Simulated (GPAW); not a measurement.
# Second-order optical response of BP

Aim: the second-order susceptibility of BP, which has no centre of inversion.

Program: GPAW 26.7.0. Level of theory: DFT, LDA, plane-wave PAW (GPAW data sets), scalar-relativistic, independent-particle second-harmonic generation. Results are calculated unless marked as measured.

## 1. Set-up

The structure is cubic, space group F-43m (No. 216). Conventional cell: a = 4.538 Å, b = 4.538 Å, c = 4.538 Å, α = 90.00°, β = 90.00°, γ = 90.00°. Nearest to P lie 4 B at 1.97 Å. Nearest to B lie 4 P at 1.97 Å. Farther neighbours are not listed.

Coordinates:

```
P B
1.0
     0.00000    2.26900    2.26900
     2.26900    0.00000    2.26900
     2.26900    2.26900    0.00000
P B
1 1
Direct
  0.75000 0.75000 0.75000
  0.00000 0.00000 0.00000
```

## 2. Ground state

First the ground state: is it a metal or has it a gap?

This step: DFT, LDA, plane-wave PAW (GPAW data sets), scalar-relativistic, ground state (GPAW 26.7.0).

File gs.py:

```python
from ase import Atoms
from ase.dft.bandgap import bandgap
from gpaw import GPAW, PW, FermiDirac

atoms = Atoms(['P', 'B'],
              cell=[[0.000000000000, 2.269000000000, 2.269000000000],
                    [2.269000000000, 0.000000000000, 2.269000000000],
                    [2.269000000000, 2.269000000000, 0.000000000000]],
              scaled_positions=[[0.750000000000, 0.750000000000, 0.750000000000],
                                [0.000000000000, 0.000000000000, 0.000000000000]],
              pbc=[True, True, True])
atoms.calc = GPAW(mode=PW(450), xc='LDA', kpts={'size': (8, 8, 8), 'gamma': True},
                  occupations=FermiDirac(0.05), maxiter=150, txt='gs.txt')
print('energy (eV)', atoms.get_potential_energy())
print('Fermi level (eV)', atoms.calc.get_fermi_level())
print('valence electrons', atoms.calc.get_number_of_electrons())
print('gap (eV)', bandgap(atoms.calc, output=None)[0])
print('direct gap (eV)', bandgap(atoms.calc, direct=True, output=None)[0])
atoms.calc.write('gs.gpw')
```

Command:

```console
OMP_NUM_THREADS=1 python gs.py
```

Numbers of over 12 decimals in the logs are rounded to 6 here.

What it wrote:

```text
__  _  _
 | _ |_)|_||  |
 |__||  | ||/\| - 26.7.0

Versions:
  Python: 3.12.14
  ASE:    3.29.0
  Numpy:  2.5.5
  Scipy:  1.18.1
  Libxc:  7.0.0

Input parameters:
  mode=PW(ecut=450.000000),
  kpts=MonkhorstPack(size=(8, 8, 8), gamma=True),
  maxiter=150,
  occupations=Occupations(name='fermi-dirac', width=0.05, fixmagmom=False),
  xc=XC(name='LDA')

Diagonalizing LCAO Hamiltonian
Converting LCAO to pw mode

[...]
|          6 |        11.382 |     0.000 |
|          7 |        15.382 |     0.000 |

Gap: 1.219 eV
Transition (v -> c):
  (s=0, k=0, n=3, [0.00, 0.00, 0.00]) -> (s=0, k=12, n=4, [0.38, 0.38, 0.00])
Direct/indirect transitions are different
Direct gap: 3.379 eV
Transition at: (s=0, k=0, n=3, [0.00, 0.00, 0.00])

--- standard output ---
energy (eV) -14.344987
Fermi level (eV) 8.592555
valence electrons 8.0
gap (eV) 1.218917
direct gap (eV) 3.378967
[key lines of the parts left out:]
Converged in 8 steps
Free energy:     -14.344987
dipole moment: (-3.348544, -3.348544, -3.348544)  # |e|*Ang
```

Run time: 3.2 s. Hardware: 1 thread of Arm Neoverse V1, shared host; peak memory 0.12 GiB.

Numbers from this step:

| Quantity | Value |
| --- | --- |
| energy | -14.34 eV |
| Fermi energy | 8.593 eV |
| gap on the k-mesh | 1.219 eV |
| direct gap on the mesh | 3.379 eV |
| electrons | 8 |

There is a gap, 1.22 eV on this mesh (points off the mesh can give less).

## 3. Momentum matrix elements

First the matrix elements, on the mesh without point-group folding.

This step: DFT, LDA, plane-wave PAW (GPAW data sets), scalar-relativistic, bands at fixed density, momentum matrix elements (GPAW 26.7.0).

File nlo.py:

```python
from ase.dft.bandgap import bandgap
from gpaw import GPAW, FermiDirac
from gpaw.nlopt.matrixel import make_nlodata

calc = GPAW('gs.gpw').fixed_density(kpts={'size': (12, 12, 12), 'gamma': False}, nbands=20, convergence={'bands': 14},
                                    occupations=FermiDirac(0.001), symmetry={'point_group': False, 'time_reversal': True}, txt='nlo.txt')
print('gap (eV)', bandgap(calc, output=None)[0])
print('direct gap (eV)', bandgap(calc, direct=True, output=None)[0])
print('top band over the Fermi level (eV)', min(calc.get_eigenvalues(kpt=k)[13] for k in range(len(calc.get_ibz_k_points()))) - calc.get_fermi_level())
calc.write('nlo.gpw', mode='all')
make_nlodata('nlo.gpw', ni=0, nf=14).write('mml.npz')
```

Command:

```console
OMP_NUM_THREADS=1 python nlo.py
```

What it wrote:

```text
Diagonalizing LCAO Hamiltonian
Converting LCAO to pw mode
convergence criteria:
- Maximum integral of absolute [eigenst]ate change: 4e-08 eV^2 / valence electron
maximum number of iterations: 150

SCF iterations
|iter     |      energy | eigst |  dens |
|iter:   1||             | +2.63 |       |
|iter:   2||             | +1.01 |       |
|iter:   3||             | -1.33 |       |
|iter:   4||             | -3.11 |       |
|iter:   5||             | -5.13 |       |
|iter:   6||             | -6.83 |       |
|iter:   7||             | -7.87c|       |
SCF steps: 7
  __  _  _
[...]
Python: 3.12.14
  ASE:    3.29.0
  Numpy:  2.5.5
  Scipy:  1.18.1
  Libxc:  7.0.0

Input parameters:
  mode=PW(ecut=450.000000),
  convergence={'bands': 14},
  gpts=array([16, 16, 16]),
  kpts=MonkhorstPack(size=(12, 12, 12), gamma=False),
  maxiter=150,
  nbands=20,
  occupations=Occupations(name='fermi-dirac', width=0.001, fixmagmom=False),
  parallel={},
  symmetry=Symmetry(point_group=False),
  xc=XC(name='LDA')

--- standard output ---
gap (eV) 1.354664
direct gap (eV) 3.477065
top band over the Fermi level (eV) 15.260724
At least 0.02 GB of memory is required on master.
Calculating momentum matrix elements for spin channel 0.
5.789452s |----------------------------------------| Time: 2.759s
```

It took 96 s on 1 thread; peak memory 0.42 GiB.

Read-outs, printed or worked out from the files:

```
direct gap on the mesh : 3.477 eV
```

## 4. Second-harmonic generation

The second-order response, which needs sums over three bands.

This step: DFT, LDA, plane-wave PAW (GPAW data sets), scalar-relativistic, independent-particle second-harmonic generation (GPAW 26.7.0).

File shg.py:

```python
import numpy as np
from gpaw.mpi import world
from gpaw.nlopt.basic import NLOData
from gpaw.nlopt.shg import get_shg

nlodata = NLOData.load('mml.npz', comm=world)
w = np.linspace(0.05, 6, 121)
for pol in ['xyz']:
    x = get_shg(nlodata, freqs=w, eta=0.05, pol=pol, eshift=0, gauge='lg', out_name=f'shg_{pol}.npy')
    np.savetxt(f'shg_{pol}.txt', np.c_[w, x[1].real * 1e12, x[1].imag * 1e12], fmt='%.5g', header='eV, Re and Im chi(2) in pm/V')
```

Command:

```console
OMP_NUM_THREADS=1 python shg.py
```

What it wrote:

```text

--- standard output ---
Calculating SHG spectrum (in 1 cores).
Calculation in the lg gauge for element xyz.
At least 46.51 MB of memory is required.
26.287262s |----------------------------------------| Time: 12.910s
```

The job ended after 14 s (1 thread; peak memory 0.1 GiB).

This step gave:

```
largest chi(2) component at low energy : 33.05 pm/V
largest chi(2) at a resonance          : 532.2 pm/V
```

|χ(2)(−2ω;ω,ω)|, xyz against pump photon energy:

```
pump photon energy (eV)  |χ(2)(−2ω;ω,ω)|, xyz (pm/V)
                   0.25                         33.5
                   0.50                         35.0
                   0.75                         37.8
                   1.00                         42.2
                   1.25                         49.4
                   1.50                         61.4
                   1.75                         93.7
                   2.00                          116
                   2.25                          244
                   2.50                          165
                   2.75                          345
                   3.00                          504
                   3.25                          322
                   3.50                          217
                   3.75                          149
                   4.00                          159
                   4.25                          130
                   4.50                         62.2
                   4.75                         39.2
                   5.00                         74.1
                   5.25                         51.2
                   5.50                         69.8
                   5.75                         51.6
                   6.00                          106
```

## 5. Shift current

The shift current is the intrinsic part of the bulk photovoltaic effect.

This step: DFT, LDA, plane-wave PAW (GPAW data sets), scalar-relativistic, independent-particle shift current (GPAW 26.7.0).

File shift.py:

```python
import numpy as np
from gpaw.mpi import world
from gpaw.nlopt.basic import NLOData
from gpaw.nlopt.shift import get_shift

nlodata = NLOData.load('mml.npz', comm=world)
w = np.linspace(0.0, 8, 121)
for pol in ['xyz']:
    x = get_shift(nlodata, freqs=w, eta=0.2, pol=pol, eshift=0, Etol=0.01, out_name=f'shift_{pol}.npy')
    np.savetxt(f'shift_{pol}.txt', np.c_[w, x[1].real * 1e6], fmt='%.5g', header='eV, sigma in uA/V^2')
```

Command:

```console
OMP_NUM_THREADS=1 python shift.py
```

What it wrote:

```text

--- standard output ---
Calculating shift current (in 1 cores).
Calculation for element xyz.
At least 46.51 MB of memory is required.
1.945816s |----------------------------------------| Time: 0.773s
```

It took 1.6 s on 1 thread; peak memory 0.1 GiB.

This step gave:

```
largest shift conductivity in size : 107.5 uA/V²
```

Shift-current conductivity, xyz against photon energy:

photon energy (eV), shift-current conductivity, xyz (uA/V²) and a bar from the least value:
```
      0.0          0 ############################
      0.2          0 ############################
      0.4          0 ############################
      0.6          0 ############################
      0.8          0 ############################
      1.0          0 ############################
      1.2          0 ############################
      1.4          0 ############################
      1.6          0 ############################
      1.8         -1 ############################
      2.0         -1 ############################
      2.2         -1 ############################
      2.4         -1 ############################
      2.6         -1 ############################
      2.8         -1 ############################
      3.0         -1 ############################
      3.2          0 ############################
      3.4          4 #############################
      3.6          6 ##############################
      3.8         -1 ############################
      4.0        -19 #######################
      4.2        -28 #####################
      4.4        -29 #####################
      4.6        -33 ###################
      4.8        -34 ###################
      5.0        -32 ####################
      5.2        -52 ##############
      5.4        -64 ###########
      5.6        -74 ########
      5.8        -99 ##
      6.0       -105 
      6.2        -84 ######
      6.4        -83 ######
      6.6        -72 #########
      6.8        -52 ##############
      7.0        -37 ##################
      7.2        -34 ###################
      7.4        -30 ####################
      7.6        -25 ######################
      7.8        -18 #######################
      8.0        -13 #########################
```

## 6. Scissors in SHG of 1 eV

The gap is opened by hand; the transitions move up and the static response falls.

This step: DFT, LDA, plane-wave PAW (GPAW data sets), scalar-relativistic, independent-particle second-harmonic generation (GPAW 26.7.0).

File shg.py:

```python
import numpy as np
from gpaw.mpi import world
from gpaw.nlopt.basic import NLOData
from gpaw.nlopt.shg import get_shg

nlodata = NLOData.load('mml.npz', comm=world)
w = np.linspace(0.05, 6, 121)
for pol in ['xyz']:
    x = get_shg(nlodata, freqs=w, eta=0.1, pol=pol, eshift=1, gauge='lg', out_name=f'shg_{pol}.npy')
    np.savetxt(f'shg_{pol}.txt', np.c_[w, x[1].real * 1e12, x[1].imag * 1e12], fmt='%.5g', header='eV, Re and Im chi(2) in pm/V')
```

Command:

```console
OMP_NUM_THREADS=1 python shg.py
```

What it wrote:

```text

--- standard output ---
Calculating SHG spectrum (in 1 cores).
Calculation in the lg gauge for element xyz.
At least 46.51 MB of memory is required.
26.397469s |----------------------------------------| Time: 12.943s
```

Wall time 14 s (1 thread); peak memory 0.1 GiB.

Numbers from this step:

| Property | Result |
| --- | --- |
| largest chi(2) component at low energy | 22.16 pm/V |
| largest chi(2) at a resonance | 339.1 pm/V |

The |χ(2)(−2ω;ω,ω)|, xyz by pump photon energy:

pump photon energy (eV), |χ(2)(−2ω;ω,ω)|, xyz (pm/V) and a bar:
```
      0.2         22 
      0.4         23 
      0.6         23 
      0.8         25 
      1.0         26 
      1.2         28 #
      1.4         31 #
      1.6         35 #
      1.8         41 ##
      2.0         49 ###
      2.2         65 ####
      2.4         97 #######
      2.6        110 #########
      2.8        146 ############
      3.0        147 ############
      3.2        227 ####################
      3.4        330 ##############################
      3.6        300 ###########################
      3.8        226 ####################
      4.0        171 ###############
      4.2         92 #######
      4.4        116 #########
      4.6        120 #########
      4.8         74 #####
      5.0         63 ####
      5.2         58 ###
      5.4         43 ##
      5.6         38 ##
      5.8         40 ##
      6.0         29 #
```

The low-energy χ(2) xyz goes from 33.0 to 22.2 pm/V, at about the same cost with the bands' step included (this step alone took 14 s, against 14 s).

## 7. Outcome

```json
{
  "largest chi(2) component at low energy (second-harmonic generation, xyz)": "33.0 pm/V",
  "largest shift conductivity in size (shift current)": "107 uA/V²",
  "largest chi(2) component at low energy (scissors in SHG of 1 eV, xyz)": "22.2 pm/V"
}
```

What this shows: χ(2) at low energy, read on the largest component that both runs hold, moves in “scissors in SHG of 1 eV” (-33 %). The largest component at low energy is 33.0 pm/V; the highest resonance of the components run reaches 532 pm/V on the program's fine grid, a height that hangs on mesh and broadening. Heights and fine structure depend on the k-mesh and the broadening typed. These are independent-particle sums without local fields or excitons; the scissors shift is typed, and χ(2) falls as the gap grows.

[Machine, clock and banner lines and Python warnings are left out of the logs.]

[Logs are printed without paths, hosts, clocks, repeated set-up lines and the standing remarks that a program may print on its own settings, such as how far it seeks lower states.]

[Hosts, paths, dates, database ids (printed as entryN), source tags and the programs' standing remarks are cut or masked in the printed files.]
